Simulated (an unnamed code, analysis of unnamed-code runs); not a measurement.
# A hop of F in CsCaF3 (Pm-3m), charge 0, part 2 of 3

Aim: the barrier of one jump in CsCaF3 (Pm-3m) at charge 0: V_F hop (4.5 Å). The model is a cell of 60 host atoms with 1 F taken out; F is the atom that moves.

unnamed code; plane-wave PAW DFT, PBEsol; nudged elastic band between two relaxed defect structures.

So far: The structure; Relaxation of the start point, charge 0; Relaxation of the end point, charge 0.

### 4. Nudged elastic band, charge 0

5 movable images are laid between the ends on a pair-potential path, which keeps atoms from colliding in the first guess. Each image feels the true force across the path and a spring force along it. The highest image is set to climb to the top of the path.

This step: plane-wave PAW DFT, PBEsol; nudged elastic band between two relaxed defect structures.

q0_M1.neb/input.yaml reads:

```yaml
crystal:
  lattice:
    - [8.98746481, 4.4937324, 0.0]
    - [-8.98746481, 8.98746481, 0.0]
    - [0.0, 0.0, 8.98746481]
  atoms:
    - { symbol: Cs, position: [-0.00033347, 2.881e-05, -0.00036174] }
    - { symbol: Cs, position: [0.33280925, 0.33281291, -0.00042889] }
    - { symbol: Cs, position: [0.66623401, 0.16625931, -0.00037623] }
    - { symbol: Ca, position: [-0.00069347, 0.24987074, 0.24969838] }
    - { symbol: Ca, position: [0.33297226, 0.08316421, 0.24974954] }
    - { symbol: Ca, position: [0.66441611, 0.41470933, 0.24971795] }
    - { symbol: F, position: [0.16633512, 0.16669746, 0.24976463] }
    - { symbol: F, position: [0.49966474, -0.00031658, 0.24983645] }
    - { symbol: F, position: [0.83108421, 0.33186773, 0.24968043] }
    - { symbol: F, position: [0.16581744, 0.41663285, 0.2497131] }
    - { symbol: F, position: [0.49922465, 0.24919788, 0.24968965] }
    - { symbol: F, position: [0.8330086, 0.08311991, 0.2497217] }
    - { symbol: F, position: [-0.00043053, 0.24953279, -0.00035224] }
    - { symbol: F, position: [0.3329565, 0.08314933, -0.00024466] }
    - { symbol: F, position: [0.66480735, 0.41501298, 0.00010502] }
    - { symbol: Cs, position: [-0.00035855, 3.049e-05, 0.49986103] }
    - { symbol: Cs, position: [0.33282664, 0.33286974, 0.49988159] }
    - { symbol: Cs, position: [0.66623868, 0.1662634, 0.49983562] }
    - { symbol: Ca, position: [-0.00025802, 0.24936025, 0.74970843] }
    - { symbol: Ca, position: [0.33294411, 0.08317226, 0.74973318] }
    - { symbol: Ca, position: [0.66633371, 0.41644193, 0.74975133] }
    - { symbol: F, position: [0.1658502, 0.16583746, 0.74970454] }
    - { symbol: F, position: [0.50006893, 0.00053866, 0.74967777] }
    - { symbol: F, position: [0.83317205, 0.33300012, 0.74977564] }
    - { symbol: F, position: [0.1684221, 0.41530348, 0.74962437] }
    - { symbol: F, position: [0.49930135, 0.24995792, 0.74975646] }
    - { symbol: F, position: [0.83295816, 0.0831494, 0.74973162] }
    - { symbol: F, position: [-0.0005842, 0.24952947, 0.49976085] }
    - { symbol: F, position: [0.33297457, 0.08320457, 0.49972915] }
    - { symbol: F, position: [0.6648619, 0.41496359, 0.49935145] }
    - { symbol: Cs, position: [0.00217681, 0.4985404, -0.00384917] }
    - { symbol: Cs, position: [0.33305135, 0.83344049, -0.00042215] }
    - { symbol: Cs, position: [0.66382575, 0.66795755, -0.00383747] }
    - { symbol: Ca, position: [0.00148843, 0.75160519, 0.2497391] }
    - { symbol: Ca, position: [0.33293609, 0.58314969, 0.24970739] }
    - { symbol: Ca, position: [0.66659601, 0.91642615, 0.24974826] }
    - { symbol: F, position: [0.16764249, 0.66821422, 0.2497744] }
    - { symbol: F, position: [0.49825542, 0.49811974, 0.24974252] }
    - { symbol: F, position: [0.83478011, 0.8343989, 0.24955402] }
    - { symbol: F, position: [0.16669389, 0.91713223, 0.24979388] }
    - { symbol: F, position: [0.5000324, 0.74968105, 0.24967308] }
    - { symbol: F, position: [0.00110852, 0.75126847, 0.00011627] }
    - { symbol: F, position: [0.33295639, 0.5831784, -0.00037973] }
    - { symbol: F, position: [0.66633962, 0.91686011, -0.00030429] }
    - { symbol: Cs, position: [0.00201641, 0.49835943, 0.50328459] }
    - { symbol: Cs, position: [0.33307247, 0.83349629, 0.49986449] }
    - { symbol: Cs, position: [0.66369509, 0.66779115, 0.50328054] }
    - { symbol: Ca, position: [-0.00046527, 0.74988646, 0.74971735] }
    - { symbol: Ca, position: [0.33293935, 0.58317729, 0.74969697] }
    - { symbol: Ca, position: [0.66612359, 0.91697265, 0.74974519] }
    - { symbol: F, position: [0.16570644, 0.66591671, 0.74960442] }
    - { symbol: F, position: [0.50022255, 0.50048504, 0.74973649] }
    - { symbol: F, position: [0.83265338, 0.83328808, 0.7498816] }
    - { symbol: F, position: [0.16654348, 0.91639139, 0.7497402] }
    - { symbol: F, position: [0.49742642, 0.75105796, 0.74977719] }
    - { symbol: F, position: [0.83296235, 0.58315205, 0.74969516] }
    - { symbol: F, position: [0.00098627, 0.75142338, 0.49936632] }
    - { symbol: F, position: [0.33293103, 0.58315161, 0.49978094] }
    - { symbol: F, position: [0.66645049, 0.91673659, 0.49979848] }
basis:
  ecutwfc: 420
  xc_grid: 2
hamiltonian:
  xc: pbesol
kpoints:
  mp_grid: { grid: [1, 1, 1], shift: [0.25, 0.25, 0.25] }
magnetization:
  spin_polarized: true
  initial_magnetization: 1
  spin_locking: { lock_magnetization: hard }
scf:
  occupations: { method: fixed }
  max_iter: 150
output:
  forces: true
neb:
  images: 5
  f_tol: 0.04
  climbing: true
  initial_path: idpp
  max_iterations: 45
  order_check: true
  final_atoms:
    - { symbol: Cs, position: [-0.00017545, -0.0002654, -0.00049161] }
    - { symbol: Cs, position: [0.33306594, 0.33273181, -0.00048015] }
[... 3 atom lines left out ...]
    - { symbol: Ca, position: [0.66627255, 0.41619964, 0.24970798] }
[... 26 atom lines left out ...]
    - { symbol: Cs, position: [0.66912139, 0.66504735, -0.00359596] }
    - { symbol: Ca, position: [-7.175e-05, 0.74957133, 0.24968018] }
    - { symbol: Ca, position: [0.33161555, 0.58151836, 0.24975226] }
    - { symbol: Ca, position: [0.66792566, 0.91766058, 0.24974505] }
[... 1 atom line left out ...]
    - { symbol: F, position: [0.49855172, 0.49877025, 0.24971469] }
    - { symbol: F, position: [0.83393058, 0.83399859, 0.24977608] }
[... 1 atom line left out ...]
    - { symbol: F, position: [0.8335073, 0.58269729, 0.2497663] }
[... 5 atom lines left out ...]
    - { symbol: Cs, position: [0.66901291, 0.66484662, 0.50302099] }
[... 9 atom lines left out ...]
    - { symbol: F, position: [-7.591e-05, 0.74978854, 0.49978667] }
    - { symbol: F, position: [0.33200196, 0.5819052, 0.49933055] }
    - { symbol: F, position: [0.66753544, 0.91724617, 0.49933491] }
```

On the command line:

```bash
> dft run input.yaml --threads 32 --pin off --max-ram 84787MiB --backend cuda --events-out ev --progress --plain --runs-dir out --max-vram 78GiB
```

Numbers of over 12 decimals in the logs are rounded to 6 here.

The log of the run:

```text
[...]
Warning: neb: disabling space-group detection — the band's intermediate images generally break the endpoint symmetry, so the full k-mesh is solved, and no spatial operation symmetrises the density, except that a semilocal band can use its path's symmetry [...]
[...]
parallel-image band execution: 3 concurrent image workers
NEB image 0
[...]
Crystal: 59 atoms, lattice volume = 1088.937 Å³
Basis set: ecut = 420 eV, 21293 PW (Γ), exchange–correlation on 144×180×128 points (8 copies of the dense FFT grid, shifted against one another)
Bands: 296, of which v1, the nominal top of the filled ones, is band 237 counted from 1 (236 counted from 0)
Symmetry: 1 space group operations
k-points: 1
[...]
Starting moments: Σ|m| = 1 μB on 59 of 59 sites
[...]
SCF iter   1: F=—  HF=-116759.682758 eV  |F-HF|=—  |Δ(HF+E_count)|=         —  Δρ=9.67e-2 (↑9.67e-2 ↓9.61e-2)  dr2=3.74e2  dr2_m=5.70e-2  M=1.000 μB ∫|m|=1.081 μB  β_m=0.30  ethr=3.10e-3  ⟨swp⟩=9.0  Hψ=3250  notcnv=0  defer=114
[...]
SCF iter   2: F=—  HF=-116682.193730 eV  |F-HF|=—  |Δ(HF+E_count)|=    7.75e1  Δρ=1.87e-2 (↑1.87e-2 ↓1.83e-2)  dr2=2.50e1  dr2_m=4.01e-2  M=1.000 μB ∫|m|=1.067 μB  β_m=0.33  ethr=3.10e-3  ⟨swp⟩=6.0  Hψ=1675  notcnv=0  defer=114
[...]
SCF iter  12: F=-116674.407731 eV  HF=-116674.407731 eV  |F-HF|=1.31e-8  |Δ(HF+E_count)|=   2.12e-8  Δρ=8.82e-7 (↑8.69e-7 ↓8.82e-7)  dr2=2.14e-8  dr2_m=1.88e-11  M=1.000 μB ∫|m|=1.014 μB  ethr=2.11e-11  ⟨swp⟩=3.5  Hψ=1460  notcnv=0
SCF 1 converged in 12 iterations: F = -116674.407731 eV  dr2 = 2.14e-8
[...]
NSCF: frozen V_eff on 1 k-points
NEB image 6
[...]
SCF 2 converged in 12 iterations: F = -116674.407272 eV  dr2 = 2.15e-8
[...]
SCF 8 converged in 10 iterations: F = -116674.051330 eV  dr2 = 1.68e-8
[...]
SCF 14 converged in 10 iterations: F = -116673.125695 eV  dr2 = 3.49e-8
[...]
SCF 20 converged in 10 iterations: F = -116672.188462 eV  dr2 = 1.27e-8
[...]
SCF 26 converged in 8 iterations: F = -116673.199572 eV  dr2 = 2.94e-8
[...]
SCF 32 converged in 6 iterations: F = -116674.162033 eV  dr2 = 6.88e-8
[...]
SCF 38 converged in 6 iterations: F = -116674.161514 eV  dr2 = 5.01e-8
[...]
SCF 44 converged in 7 iterations: F = -116674.144204 eV  dr2 = 8.19e-9
[...]
SCF 50 converged in 9 iterations: F = -116673.182106 eV  dr2 = 6.22e-9
[...]
SCF 56 converged in 11 iterations: F = -116672.349722 eV  dr2 = 4.22e-9
[...]
SCF 62 converged in 8 iterations: F = -116673.153474 eV  dr2 = 4.29e-8
[...]
SCF 68 converged in 7 iterations: F = -116674.083169 eV  dr2 = 7.28e-8
[...]
SCF 74 converged in 7 iterations: F = -116674.039383 eV  dr2 = 8.94e-9
[...]
SCF 80 converged in 7 iterations: F = -116673.031705 eV  dr2 = 1.30e-8
[...]
SCF 86 converged in 6 iterations: F = -116673.027007 eV  dr2 = 3.10e-8
[...]
SCF 92 converged in 14 iterations: F = -116672.489720 eV  dr2 = 4.04e-9
[...]
SCF 98 converged in 12 iterations: F = -116672.466357 eV  dr2 = 1.48e-9
[...]
SCF 104 converged in 14 iterations: F = -116672.455575 eV  dr2 = 1.48e-10
[...]
SCF 110 converged in 9 iterations: F = -116674.301045 eV  dr2 = 1.26e-8
[...]
SCF 116 converged in 8 iterations: F = -116673.805134 eV  dr2 = 8.68e-8
[...]
SCF 122 converged in 9 iterations: F = -116673.304360 eV  dr2 = 1.20e-8
[...]
- { symbol: Cs, position: [0.663676, 0.159391, 0.001870] }
    - { symbol: Ca, position: [-0.004342, 0.245606, 0.249720] }
    - { symbol: Ca, position: [0.334179, 0.074944, 0.249744] }
    - { symbol: Ca, position: [0.654358, 0.407824, 0.249744] }
    - { symbol: F, position: [0.169710, 0.165908, 0.249754] }
    - { symbol: F, position: [0.504206, -0.011511, 0.249611] }
    - { symbol: F, position: [0.833945, 0.339216, 0.249820] }
    - { symbol: F, position: [0.159224, 0.412007, 0.249719] }
    - { symbol: F, position: [0.499335, 0.242385, 0.249663] }
    - { symbol: F, position: [0.813311, 0.094463, 0.249713] }
    - { symbol: F, position: [-0.001246, 0.248884, -0.000798] }
    - { symbol: F, position: [0.334334, 0.080409, -0.000745] }
    - { symbol: F, position: [0.661811, 0.413776, 0.001252] }
    - { symbol: Cs, position: [0.008867, 0.007810, 0.520149] }
    - { symbol: Cs, position: [0.328182, 0.327650, 0.499594] }
    - { symbol: Cs, position: [0.663661, 0.159353, 0.497611] }
    - { symbol: Ca, position: [-0.003203, 0.249795, 0.749751] }
    - { symbol: Ca, position: [0.335204, 0.080924, 0.749729] }
    - { symbol: Ca, position: [0.662534, 0.411039, 0.749809] }
    - { symbol: F, position: [0.172257, 0.171510, 0.749717] }
    - { symbol: F, position: [0.499476, -0.003121, 0.749710] }
    - { symbol: F, position: [0.829862, 0.330714, 0.749783] }
    - { symbol: F, position: [0.161092, 0.415500, 0.749540] }
    - { symbol: F, position: [0.499271, 0.245935, 0.749737] }
    - { symbol: F, position: [0.830384, 0.081890, 0.749696] }
    - { symbol: F, position: [-0.001279, 0.248842, 0.500263] }
    - { symbol: F, position: [0.334338, 0.080397, 0.500217] }
    - { symbol: F, position: [0.661900, 0.413717, 0.498269] }
    - { symbol: Cs, position: [-0.003365, 0.499101, -0.001223] }
    - { symbol: Cs, position: [0.328572, 0.831346, 0.000397] }
    - { symbol: Cs, position: [0.655089, 0.656660, -0.023044] }
    - { symbol: Ca, position: [-0.016464, 0.767055, 0.249795] }
    - { symbol: Ca, position: [0.317591, 0.573998, 0.249691] }
    - { symbol: Ca, position: [0.695470, 0.912984, 0.249723] }
    - { symbol: F, position: [0.151467, 0.659994, 0.249733] }
    - { symbol: F, position: [0.486495, 0.490865, 0.249813] }
    - { symbol: F, position: [0.922196, 0.921806, 0.249661] }
    - { symbol: F, position: [0.187606, 0.904370, 0.249746] }
    - { symbol: F, position: [0.736099, 0.738322, 0.249677] }
    - { symbol: F, position: [-0.010152, 0.748685, 0.000650] }
    - { symbol: F, position: [0.327535, 0.581554, 0.001435] }
    - { symbol: F, position: [0.669162, 0.909246, 0.000418] }
    - { symbol: Cs, position: [-0.003326, 0.498803, 0.500709] }
    - { symbol: Cs, position: [0.328541, 0.831039, 0.499069] }
    - { symbol: Cs, position: [0.655633, 0.656404, 0.522371] }
    - { symbol: Ca, position: [-0.003734, 0.747601, 0.749722] }
    - { symbol: Ca, position: [0.326511, 0.580118, 0.749726] }
    - { symbol: Ca, position: [0.664553, 0.913046, 0.749637] }
    - { symbol: F, position: [0.161415, 0.663568, 0.749712] }
    - { symbol: F, position: [0.488077, 0.489405, 0.749744] }
    - { symbol: F, position: [0.831095, 0.830854, 0.749685] }
    - { symbol: F, position: [0.166467, 0.914087, 0.749779] }
    - { symbol: F, position: [0.493545, 0.746931, 0.749761] }
    - { symbol: F, position: [0.831002, 0.578149, 0.749704] }
    - { symbol: F, position: [-0.010085, 0.748674, 0.498843] }
    - { symbol: F, position: [0.327755, 0.581687, 0.497937] }
    - { symbol: F, position: [0.669102, 0.909256, 0.498913] }
```

It took 75 s on 1 × NVIDIA GB200 with 32 threads of Arm Neoverse V2, shared host; peak memory 2.9 GiB.

Images along the path:

```
image  path (Å)  energy (eV)      F41: x, y, z (Å)
    0     0.000       0.0000  -2.244, 8.985, 2.244
    1     0.995       0.3673  -1.577, 9.109, 2.245
    2     1.990       1.3807  -0.826, 9.547, 2.245
    3     2.985       1.9180  -0.020, 9.943, 2.244
    4     3.999       1.3497   0.811, 9.541, 2.244
    5     5.014       0.3359   1.582, 9.097, 2.244
    6     6.029       0.0005   2.254, 8.983, 2.245
```

This step gave:

- free energy: -116672.4897 eV
- total moment: 1 μB
- integral of the absolute spin density: 1.024 μB
- spin contamination: 0.001162
- barrier forward: 1.918 eV
- barrier backward: 1.918 eV
- end less start: 4.59e-4 eV
- hop length: 4.498 Å

Track of the atom that was set to move:

```
image   x (Å)  y (Å)  z (Å)  nearest neighbour  distance (Å)
    0  -2.244  8.985  2.244                 Ca         2.247
    1  -1.577  9.109  2.245                 Ca         2.247
    2  -0.826  9.547  2.245                 Ca         2.176
    3   -0.02  9.943  2.244                 Ca         2.381
    4   0.811  9.541  2.244                 Ca         2.184
    5   1.582  9.097  2.244                 Ca         2.249
    6   2.254  8.983  2.245                 Ca         2.248
```

The band met its tolerance of 0.04 eV/Å after 20 iterations, with image 3 on top (the start counts as 0). F41, which moves farthest between the ends, has 2 Ca at 2.25 Å nearest at the start and 2 Ca at 2.38 Å, 1 F at 2.49 Å and 2 Cs at 2.69 Å at the top.

### 5. Single point at the start point, PBEsol, denser k-mesh

Three single points on a mesh of more k-points (start, top, end) test the sampling. The start is shown; top and end are run alike.

This step: plane-wave PAW DFT, PBEsol; single point of a defect supercell on a structure of the PBEsol path.

q0_M1.start.mesh/input.yaml reads:

```yaml
crystal:
  lattice:
    - [8.98746481, 4.4937324, 0.0]
    - [-8.98746481, 8.98746481, 0.0]
    - [0.0, 0.0, 8.98746481]
  atoms:
    - { symbol: Cs, position: [-0.00033347, 2.881e-05, -0.00036174] }
    - { symbol: Cs, position: [0.33280925, 0.33281291, -0.00042889] }
[... 3 atom lines left out ...]
    - { symbol: Ca, position: [0.66441611, 0.41470933, 0.24971795] }
[... 26 atom lines left out ...]
    - { symbol: Cs, position: [0.66382575, 0.66795755, -0.00383747] }
    - { symbol: Ca, position: [0.00148843, 0.75160519, 0.2497391] }
    - { symbol: Ca, position: [0.33293609, 0.58314969, 0.24970739] }
    - { symbol: Ca, position: [0.66659601, 0.91642615, 0.24974826] }
[... 1 atom line left out ...]
    - { symbol: F, position: [0.49825542, 0.49811974, 0.24974252] }
    - { symbol: F, position: [0.83478011, 0.8343989, 0.24955402] }
[... 1 atom line left out ...]
    - { symbol: F, position: [0.5000324, 0.74968105, 0.24967308] }
[... 5 atom lines left out ...]
    - { symbol: Cs, position: [0.66369509, 0.66779115, 0.50328054] }
[... 9 atom lines left out ...]
    - { symbol: F, position: [0.00098627, 0.75142338, 0.49936632] }
    - { symbol: F, position: [0.33293103, 0.58315161, 0.49978094] }
    - { symbol: F, position: [0.66645049, 0.91673659, 0.49979848] }
basis:
  ecutwfc: 420
  xc_grid: 2
hamiltonian:
  xc: pbesol
kpoints:
  mp_grid: { grid: [2, 2, 2], shift: [0.5, 0.5, 0.5] }
magnetization:
  spin_polarized: true
  initial_magnetization: 1
  spin_locking: { lock_magnetization: hard }
scf:
  occupations: { method: fixed }
  max_iter: 150
output:
  forces: true
  eigenvalues: true
checkpoint:
  write: "../q0_M1.start.mesh.run"
  compress: false
  write_wavefunctions: false
  write_every: 100000
```

The log of the run:

```text
[...]
Crystal: 59 atoms, lattice volume = 1088.937 Å³
Basis set: ecut = 420 eV, 21293 PW (Γ), exchange–correlation on 144×180×128 points (8 copies of the dense FFT grid, shifted against one another)
Bands: 296, of which v1, the nominal top of the filled ones, is band 237 counted from 1 (236 counted from 0)
Symmetry: 1 space group operations
[...]
k-points: 4 of 8 (time reversal used)
[...]
Starting moments: Σ|m| = 1 μB on 59 of 59 sites
[...]
SCF iter   1: F=—  HF=-116759.630122 eV  |F-HF|=—  |Δ(HF+E_count)|=         —  Δρ=9.68e-2 (↑9.68e-2 ↓9.61e-2)  dr2=3.74e2  dr2_m=5.41e-2  M=1.000 μB ∫|m|=1.079 μB  β_m=0.30  ethr=3.10e-3  ⟨swp⟩=7.5  Hψ=10337  notcnv=0  defer=454
[...]
SCF iter   6: F=—  HF=-116674.395616 eV  |F-HF|=—  |Δ(HF+E_count)|=   1.92e-2  Δρ=4.03e-4 (↑4.00e-4 ↓4.03e-4)  dr2=8.65e-3  dr2_m=1.27e-5  M=1.000 μB ∫|m|=1.014 μB  β_m=0.83  ethr=2.75e-5  ⟨swp⟩=4.8  Hψ=3764  notcnv=0  defer=460
[...]
SCF 1 converged in 12 iterations: F = -116674.407040 eV  dr2 = 3.65e-8
[...]
SCF converged after 12 iterations
[...]
```

It took 2.6 s on 1 × NVIDIA GB200 with 32 threads; peak memory 1.4 GiB; 13 s of CPU time.

This step gave:

```yaml
free_energy: -116674.4070 eV
total_moment: 1 μB
integral_of_the_absolute_spin_density: 1.014 μB
spin_contamination: 6.48e-4
```

### 6. Barrier from single points, PBEsol, denser k-mesh

Analysis of the runs above: barrier from PBEsol single points on the PBEsol path.

It gives:

```
barrier forward  : 1.912 eV
barrier backward : 1.911 eV
end less start   : 4.51e-4 eV
```

This gives 1.912 eV against the band's 1.918 eV (backward 1.911 against 1.918 eV). This mesh holds only the band's own point and its sign variants, so it tests the average over those and no finer sampling.

[end of part 2 of 3]

[Logs are printed without paths, hosts, clocks, repeated set-up lines and the standing remarks that a program may print on its own settings, such as how far it seeks lower states.]

[Hosts, paths, dates, database ids (printed as entryN), source tags and the programs' standing remarks are cut or masked in the printed files.]
